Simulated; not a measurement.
**The gap of MgIn2S4 (Fd-3m): a ladder of methods and an error budget**

The study climbs from cheap functionals to G0W0 on MgIn2S4 (Fd-3m) and then asks what each convergence step is worth.

Program: an electronic-structure code. Level of theory: density functionals, hybrids, G0W0, plane waves, PAW. Results are calculated unless marked as measured.

Report form: the programs' logs are mostly left out.

In doubt: masses and optical values from hybrid runs of this build are listed as unsure (step 9), which bears on the screening that GW takes from such a start.

## 1. The starting structure

Symmetry: Fd-3m, No. 227, cubic system. The conventional cell has a = 10.687 Å, b = 10.687 Å, c = 10.687 Å, α = 90.00°, β = 90.00°, γ = 90.00°. Nearest to Mg lie 4 S at 2.48 Å. Nearest to In lie 6 S at 2.58 Å. Nearest to S lie 1 Mg at 2.48 Å and 3 In at 2.58 Å. Farther neighbours and most contacts between anions are not listed.

The cell and positions come from the Crystallography Open Database and are kept as given unless a step says otherwise. The default PAW set here is soft_2. Its files were made with PBE.

## 2. PBEsol bands

The cheap functional maps the bands first; the places of the edges decide which points the dearer methods must see.

This step: DFT, PBEsol, plane waves, PAW.

File input.yaml:

```yaml
crystal:
  lattice:
    - [0.0, 5.3435, 5.3435]
    - [5.3435, 0.0, 5.3435]
    - [5.3435, 5.3435, 0.0]
  atoms:
    - { symbol: Mg, position: [0.0, 0.0, 0.0] }
    - { symbol: Mg, position: [0.25, 0.25, 0.25] }
    - { symbol: In, position: [0.625, 0.625, 0.625] }
    - { symbol: In, position: [0.125, 0.625, 0.625] }
    - { symbol: In, position: [0.625, 0.625, 0.125] }
    - { symbol: In, position: [0.625, 0.125, 0.625] }
    - { symbol: S, position: [0.384, 0.384, 0.384] }
    - { symbol: S, position: [0.402, 0.866, 0.866] }
    - { symbol: S, position: [0.384, 0.384, 0.848] }
    - { symbol: S, position: [0.866, 0.402, 0.866] }
    - { symbol: S, position: [0.848, 0.384, 0.384] }
    - { symbol: S, position: [0.866, 0.866, 0.866] }
    - { symbol: S, position: [0.384, 0.848, 0.384] }
    - { symbol: S, position: [0.866, 0.866, 0.402] }
kpoints:
  mp_grid: { grid: [4, 4, 4] }
  band_path:
    path:
      - [[0.0, 0.0, 0.0], [0.5, 0.0, 0.5], [0.625, 0.25, 0.625]]
      - [[0.375, 0.375, 0.75], [0.0, 0.0, 0.0], [0.5, 0.5, 0.5], [0.5, 0.25, 0.75], [0.5, 0.0, 0.5]]
    npoints: 10
hamiltonian:
  xc: pbesol
scf:
  occupations: { method: fermi_dirac, width: 0.02 }
  n_extra_bands: 8
output:
  eigenvalues: true
  write_density: true
  write_potential: true
  elf: true
  volumetric_format: npy
```

Launch:

```
$ dft run input.yaml --threads 3 --pin off --max-ram 64512MiB --backend cuda --events-out ev --progress --plain --runs-dir out --devices 1 --max-vram 24GiB  # rebuilt from the run's record
```

Run time: 4.7 s. Hardware: 1 × NVIDIA H100 80GB HBM3 (shared by 3 runs) with 3 threads of AMD EPYC 7R13 (Zen 3), shared host; peak memory 1.1 GiB.

This step gave:

| Property | Result |
| --- | --- |
| filled bands | 60 |
| gap | 1.839 eV |
| valence top at | Γ |
| conduction bottom at | Γ |
| least direct gap | 1.839 eV |

The gap is direct, at Γ.

Electronic bands along the path, in eV, zero at the top of the highest nominally filled band:

```
    point  band 57  band 58  band 59  band 60  band 61  band 62  band 63  band 64
        Γ    -0.20     0.00     0.00     0.00     1.84     1.84     1.84     2.03
  halfway    -0.37    -0.37    -0.17    -0.05     2.37     2.72     2.72     3.21
        X    -0.42    -0.42    -0.13    -0.13     3.46     3.46     3.72     3.72
  halfway    -0.52    -0.46    -0.22    -0.11     3.48     3.52     3.71     3.72
        U    -0.78    -0.53    -0.40    -0.07     3.45     3.62     3.68     3.74
jump to K    -0.78    -0.53    -0.40    -0.07     3.45     3.62     3.68     3.74
  halfway    -0.44    -0.39    -0.24    -0.08     2.61     2.63     2.65     3.25
        Γ    -0.20     0.00     0.00     0.00     1.84     1.84     1.84     2.03
  halfway    -0.41    -0.18    -0.08    -0.08     2.35     2.40     2.40     2.94
        L    -0.45    -0.37    -0.08    -0.08     3.13     3.13     3.27     3.33
  halfway    -0.62    -0.53    -0.31    -0.12     3.30     3.39     3.49     3.62
        W    -0.70    -0.70    -0.30    -0.30     3.66     3.66     3.71     3.71
  halfway    -0.56    -0.56    -0.20    -0.20     3.55     3.55     3.72     3.72
        X    -0.42    -0.42    -0.13    -0.13     3.46     3.46     3.72     3.72
```

Valence density in the ac plane at fractional y = 0.384, with atoms of S within 0.2 Å of it. It is the smooth field of the valence electrons, not physical close to the nuclei.

Ten even steps from '_' (0.0 e/Å³) to '@' (1.1 e/Å³), each cell a mean:
```
________::++%%%%**--..______..==%%@@@@++::
..______::**@@@@@@##--______..==@@%%##%%++
==..____..++@@**==%%**::______--##%%--##@@
++::____..--##%%==%%@@==..____..==%%%%%%@@
++::..____..==%%@@@@@@++::______::==##@@%%
--....______..--**##**==::..______..--====
....__________..::----::..____________....
__________..______......______..__________
________....::....__________..::::..______
________..--====--..______..::==++==::____
________::++%%@@##==..____..--**@@@@**--..
________::**@@%%%%%%==..__..--##@@%%%%##--
::______..++@@**--%%##--..__::**@@====@@**
--..____..--##@@**%%@@==..__..--%%%%**@@%%
==..______..--##@@@@%%==::____..==##@@@@%%
--..__........--++**++--....____..--++**++
....____....__....::::....________....::::
__________..______________________________
______________________________....________
________........____________....::::..____
________..--==--::__________..--++++==..__
```
Columns run along a (7.6 Å), rows up along c (7.6 Å). Atoms in or near the plane, at fractional coordinates: S at (0.38, 0.38), S at (0.38, 0.85), S at (0.87, 0.87), S at (0.85, 0.38).

Electrostatic potential energy in the ac plane at fractional y = 0.384, with atoms of S within 0.2 Å of it. With pseudopotentials it is smooth inside the atoms' cores, unlike the true potential.

Values in eV, 11 rows by 16 columns, each cell a mean:
```
 10  11  11   7  -9 -22 -14   2  10  11  11   5 -17 -27 -20  -1
  3  10  10   8  -6 -27 -24 -24   2  10  10   8  -6 -26 -26 -24
  3   9   9   9   7  -4 -20 -22  -3   8   9   9   8   1 -12 -12
 10  10   9   8   9   9   7   5   7   9   9   8   9  10  10   9
 11  11  11   9   7   7   9   9   9   9   9   8   7   9  10  11
 11  11  11   7  -7 -18 -11   3   9   9   8   0 -16 -16  -2   9
  8   9   9   8  -8 -28 -24 -23   3   9   9   1 -24 -24 -26  -7
  5   6   3   4   5  -8 -22 -25  -3   8   9   8   0 -18 -25 -14
  8   6   0  -4   1   6   6   5   7   9   9   8   9   8   5   6
 11   9   6   2   2   5   9  10  11  11  10   9   9  10  11  11
 11  11  10   8   6   6   8  10  11  11  11   8   4   4   8  11
```
Columns run along a (7.6 Å; values clipped at the 3rd and 97th percentile), rows up along c (7.6 Å). Atoms in or near the plane, at fractional coordinates: S at (0.38, 0.38), S at (0.38, 0.85), S at (0.87, 0.87), S at (0.85, 0.38).

## 3. PBEsol+SOC

Spin-orbit coupling can split or shift the edges; a non-collinear run measures by how much.

This step: DFT, PBEsol with spin-orbit coupling, plane waves, PAW.

input.yaml, the sections that differ from step 2:

```yaml
kpoints:
  mp_grid: { grid: [4, 4, 4] }
  band_path:
    path:
      - [0.0, 0.0, 0.0]
      - [0.5, 0.0, 0.5]
      - [0.625, 0.25, 0.625]
      - [0.375, 0.375, 0.75]
      - [0.5, 0.5, 0.5]
      - [0.5, 0.25, 0.75]
    npoints: 1
scf:
  occupations: { method: fixed }
  n_extra_bands: 16
magnetization:
  noncollinear: true
  spin_orbit: true
output:
  eigenvalues: true
# crystal, hamiltonian: as in step 2
```

Elapsed: 5.7 s, on 1 × NVIDIA H100 80GB HBM3 (shared by 3 runs) with 3 threads; peak memory 1.2 GiB; 9.3 s of CPU time.

Numbers from this step:

```yaml
gap: 1.820 eV
valence_top_at: Γ
conduction_bottom_at: Γ
least_direct_gap: 1.820 eV
```

The gap stands −0.02 eV against PBEsol.

## 4. HSE06

HSE06 mixes in a quarter of exact exchange at short range. Exchange couples all pairs of k points, which makes a full band path dear, so levels are read on the mesh and at chosen points.

This step: DFT, HSE06, plane waves, PAW.

Edit input.yaml of step 3 so:

```diff
@@ -21,3 +21,3 @@
 kpoints:
-  mp_grid: { grid: [4, 4, 4] }
+  mp_grid: { grid: [2, 2, 2] }
   band_path:
@@ -32,9 +32,6 @@
 hamiltonian:
-  xc: pbesol
+  xc: hse06
 scf:
   occupations: { method: fixed }
-  n_extra_bands: 16
-magnetization:
-  noncollinear: true
-  spin_orbit: true
+  n_extra_bands: 8
 output:
```

Elapsed: 24 s, on 1 × NVIDIA H100 80GB HBM3 (shared by 3 runs) with 3 threads; peak memory 1.4 GiB.

Numbers from this step:

```yaml
gap: 2.894 eV
valence_top_at: Γ
conduction_bottom_at: Γ
least_direct_gap: 2.894 eV
```

The gap stands +1.05 eV against PBEsol.

## 5. G0W0, 2×2×2 mesh, 910 empty bands, screening to 120 eV, hard PAW files

Now the one-shot GW correction: screening in the RPA, then the self-energy of the levels asked for. This step takes hard PAW files.

This step: G0W0 on PBEsol, plane waves, PAW.

Edit input.yaml of step 4 so:

```diff
@@ -22,17 +22,12 @@
   mp_grid: { grid: [2, 2, 2] }
-  band_path:
-    path:
-      - [0.0, 0.0, 0.0]
-      - [0.5, 0.0, 0.5]
-      - [0.625, 0.25, 0.625]
-      - [0.375, 0.375, 0.75]
-      - [0.5, 0.5, 0.5]
-      - [0.5, 0.25, 0.75]
-    npoints: 1
 hamiltonian:
-  xc: hse06
+  xc: pbesol
+  pseudopotentials: { kind: paw, source: dft }
 scf:
   occupations: { method: fixed }
-  n_extra_bands: 8
-output:
-  eigenvalues: true
+gw:
+  n_empty_bands: 910
+  ecut_chi: 120
+  qp_bands: [v2, c2]
+  qp_kpoints: band_edges
+  screening: { model: contour_deformation }
```

Wall time 18 s (1 × NVIDIA H100 80GB HBM3 (shared by 3 runs) with 3 threads); peak memory 2.6 GiB; 28 s of CPU time.

This step gave:

```yaml
bands_summed: 986
rpa_eps_infinity_on_this_mesh_eigenvalues: 7.491, 7.491, 7.491
plane_waves_in_the_screening_matrix: 941
g0w0_gap_on_the_mesh: 2.785 eV
k_of_the_valence_top: 0, 0, 0
k_of_the_conduction_bottom: 0, 0, 0
starting_gap_on_the_mesh: 1.821 eV
least_direct_g0w0_gap_on_the_computed_points: 2.785 eV
```

The gap on the mesh goes from 1.82 eV to 2.78 eV, a correction of +0.96 eV. Between the two edge states, bare exchange in place of the xc potential would open the gap by 6.81 eV, and correlation takes back 5.85 eV.

## 6. G0W0, 2×2×2 mesh, 1959 empty bands, screening to 200 eV, hard PAW files

Bands and screening cutoff are moved together, since each hides the error of the other.

Edit input.yaml of step 5 so:

```diff
@@ -28,4 +28,4 @@
 gw:
-  n_empty_bands: 910
-  ecut_chi: 120
+  n_empty_bands: 1959
+  ecut_chi: 200
   qp_bands: [v2, c2]
```

Wall time 34 s (1 × NVIDIA H100 80GB HBM3 (shared by 3 runs) with 3 threads); peak memory 4.6 GiB.

Numbers from this step:

```
bands summed                                 : 2035
RPA ε∞ on this mesh (eigenvalues)            : 7.488, 7.488, 7.488
plane waves in the screening matrix          : 1917
G0W0 gap on the mesh                         : 2.846 eV
k of the valence top                         : 0, 0, 0
k of the conduction bottom                   : 0, 0, 0
starting gap on the mesh                     : 1.821 eV
least direct G0W0 gap on the computed points : 2.846 eV
```

Against the run with 2×2×2 mesh, 910 empty bands, screening to 120 eV, hard PAW files, the gap moves by +0.06 eV.

## 7. G0W0, 2×2×2 mesh, 3600 empty bands, screening to 300 eV, hard PAW files

Edit input.yaml of step 6 so:

```diff
@@ -28,4 +28,4 @@
 gw:
-  n_empty_bands: 1959
-  ecut_chi: 200
+  n_empty_bands: 3600
+  ecut_chi: 300
   qp_bands: [v2, c2]
```

Wall time 79 s (1 × NVIDIA H100 80GB HBM3 (shared by 3 runs) with 3 threads); peak memory 9.8 GiB; 1.9 min of CPU time.

This step gave:

- bands summed: 3676
- RPA ε∞ on this mesh (eigenvalues): 7.486, 7.486, 7.486
- plane waves in the screening matrix: 3647
- q-points in the mesh: 8
- G0W0 gap on the mesh: 2.874 eV
- k of the valence top: 0, 0, 0
- k of the conduction bottom: 0, 0, 0
- starting gap on the mesh: 1.821 eV
- Z at the valence top: 0.7490
- Z at the conduction bottom: 0.7923
- least direct G0W0 gap on the computed points: 2.874 eV

Against the run with 2×2×2 mesh, 1959 empty bands, screening to 200 eV, hard PAW files, the gap moves by +0.03 eV.

Limits: finite bands, cutoff and mesh; no spin-orbit coupling; coarse k mesh. v1 is the top filled band, c1 the lowest empty one. Levels before and after the correction, in eV, zero at the valence-band top of each column:

```
           conduction bottom  valence top
Kohn-Sham               1.82         0.00
     G0W0               2.87         0.00
```

```
             level  occupation  energy (eV)
Kohn-Sham  Γ v2-v1           2        0.000
Kohn-Sham  Γ c1-c2           0        1.821
     G0W0  Γ v2-v1           2        0.000
     G0W0  Γ c1-c2           0        2.874
```

How the two edges are built up, in eV (the quasiparticle level is the starting level plus Σx plus Σc less Vxc):

```
       run               edge  start      Σx     Σc     Vxc     Z    QP
 986 bands        valence top   6.84  -18.93   2.18  -16.12  0.75  6.21
 986 bands  conduction bottom   8.66   -8.15  -3.67  -12.15  0.79  9.00
2035 bands        valence top   6.84  -18.93   2.01  -16.12  0.75  6.04
2035 bands  conduction bottom   8.66   -8.15  -3.78  -12.15  0.79  8.88
3676 bands        valence top   6.84  -18.93   1.93  -16.12  0.75  5.96
3676 bands  conduction bottom   8.66   -8.15  -3.83  -12.15  0.79  8.84
```

## 8. G0W0@PBEsol, 4×4×4 mesh, 910 empty bands, screening to 120 eV, hard PAW files

Only the mesh changes. It samples the long-range screening, which converges on its own terms. Bands and cutoff differ from the step before, so it is read against an earlier run that matches them.

Edit input.yaml of step 7 so:

```diff
@@ -21,3 +21,3 @@
 kpoints:
-  mp_grid: { grid: [2, 2, 2] }
+  mp_grid: { grid: [4, 4, 4] }
 hamiltonian:
@@ -28,4 +28,4 @@
 gw:
-  n_empty_bands: 3600
-  ecut_chi: 300
+  n_empty_bands: 910
+  ecut_chi: 120
   qp_bands: [v2, c2]
```

Wall time 1.9 min (1 × NVIDIA H100 80GB HBM3 (shared by 3 runs) with 3 threads); peak memory 4.8 GiB.

This step gave:

| Item | Value |
| --- | --- |
| bands summed | 986 |
| RPA ε∞ on this mesh (eigenvalues) | 5.987, 5.987, 5.987 |
| plane waves in the screening matrix | 941 |
| G0W0 gap on the mesh | 2.851 eV |
| k of the valence top | 0, 0, 0 |
| k of the conduction bottom | 0, 0, 0 |
| starting gap on the mesh | 1.840 eV |
| least direct G0W0 gap on the computed points | 2.851 eV |

Against the run with 2×2×2 mesh, 910 empty bands, screening to 120 eV, hard PAW files, the gap moves by +0.07 eV.

## 9. G0W0@HSE06, 2×2×2 mesh, 1959 empty bands, screening to 200 eV, hard PAW files

One-shot GW remembers its start. Another functional's orbitals and levels show by how much. Bands and cutoff differ from the step before, so it is read against an earlier run that matches them.

This step: G0W0 on HSE06, plane waves, PAW.

Edit input.yaml of step 8 so:

```diff
@@ -21,5 +21,5 @@
 kpoints:
-  mp_grid: { grid: [4, 4, 4] }
+  mp_grid: { grid: [2, 2, 2] }
 hamiltonian:
-  xc: pbesol
+  xc: hse06
   pseudopotentials: { kind: paw, source: dft }
@@ -28,4 +28,4 @@
 gw:
-  n_empty_bands: 910
-  ecut_chi: 120
+  n_empty_bands: 1959
+  ecut_chi: 200
   qp_bands: [v2, c2]
```

The job ended after 4.2 min (1 × NVIDIA H100 80GB HBM3 (shared by 3 runs) with 3 threads; peak memory 5 GiB; 7.1 min of CPU time).

Numbers from this step:

* bands summed: 2035
* RPA ε∞ on this mesh (eigenvalues): 5.325, 5.325, 5.325
* plane waves in the screening matrix: 1917
* G0W0 gap on the mesh: 3.372 eV
* k of the valence top: 0, 0, 0
* k of the conduction bottom: 0, 0, 0
* starting gap on the mesh: 2.896 eV
* least direct G0W0 gap on the computed points: 3.372 eV

Against the run with 2×2×2 mesh, 1959 empty bands, screening to 200 eV, hard PAW files on PBEsol, the gap moves by +0.53 eV, while the start moved by +1.07 eV.

## 10. The ladder

Times are wall times on 1 × NVIDIA H100 80GB HBM3 (shared by 3 runs) with 3 threads of AMD EPYC 7R13 (Zen 3), shared host, good to a factor of about two. G0W0 rows are gaps on the mesh, lowered by the amount that the mesh misses the start's edges, a rough step that assumes the same correction there.

```
                                         level  gap (eV)  least direct gap (eV)     time
                                        PBEsol      1.84                   1.84    4.7 s
                                    PBEsol+SOC      1.82                   1.82    5.7 s
                                         HSE06      2.89                   2.89     24 s
       G0W0@PBEsol (910 empty bands, hard PAW)      2.78                      -     18 s
      G0W0@PBEsol (1959 empty bands, hard PAW)      2.85                      -     34 s
      G0W0@PBEsol (3600 empty bands, hard PAW)      2.87                      -     79 s
G0W0@PBEsol (910 empty bands, 4×4×4, hard PAW)      2.85                      -  1.9 min
       G0W0@HSE06 (1959 empty bands, hard PAW)      3.37                      -  4.2 min
```

## 11. Adding up the best estimate

```
                                                                   term      eV  running total (eV)
                                             G0W0 on the mesh, top rung   2.874               2.874
to the limit, by a line in one over the bands through the two top rungs  +0.035               2.909
                                      shift on 4×4×4 less that on 2×2×2  +0.048               2.956
                                         spin-orbit change, from PBEsol  −0.019               2.938
```

Changes that are not added in, each against a run with equal bands and cutoff:

```
     change     eV
start HSE06  +0.53
```

## 12. Outcome

| Quantity | Value |
| --- | --- |
| PBEsol gap | 1.84 eV, direct |
| HSE06 | 2.89 eV |
| G0W0, top rung on the mesh | 2.87 eV |
| best estimate, G0W0@PBEsol with spin-orbit change | 2.94 eV |
| GW settings of the top rung | 2×2×2 mesh, 3600 empty bands, screening to 300 eV, hard PAW files |
| known limits | one-shot GW, static lattice; coarse k mesh |

The best estimate for G0W0@PBEsol is 2.94 eV, direct on the mesh, against 1.82 eV at the start (both with spin-orbit coupling). The pair of rungs below gives a limit −0.005 eV away. Of the changes left open the largest, +0.53 eV, comes from starting at HSE06. Among the functionals HSE06 comes nearest: −0.06 eV from the estimate without its spin-orbit term (2.96 eV). All runs took 8.9 min, 94 % of it in G0W0. The 2×2×2 mesh is coarse for this cell (its supercell is 15 Å along the shortest edge). The RPA ε∞ on it, from the PBEsol start, is 7.49; such meshes misread the long-range screening, most where the gap is narrow.

[Paths, hosts, dates, memory and timing lines, banners, echoed tables and standing remarks are left out of the program output.]

[Logs are printed without paths, hosts, clocks, repeated set-up lines and the standing remarks that a program may print on its own settings, such as how far it seeks lower states.]

[Runs of the session that timed out or met a known fault of the program may be left out.]

[Cells called generated may have been cut or substituted from an entry of the Crystallography Open Database or the Materials Project.]

[Hosts, paths, dates, database ids (printed as entryN), source tags and the programs' standing remarks are cut or masked in the printed files.]
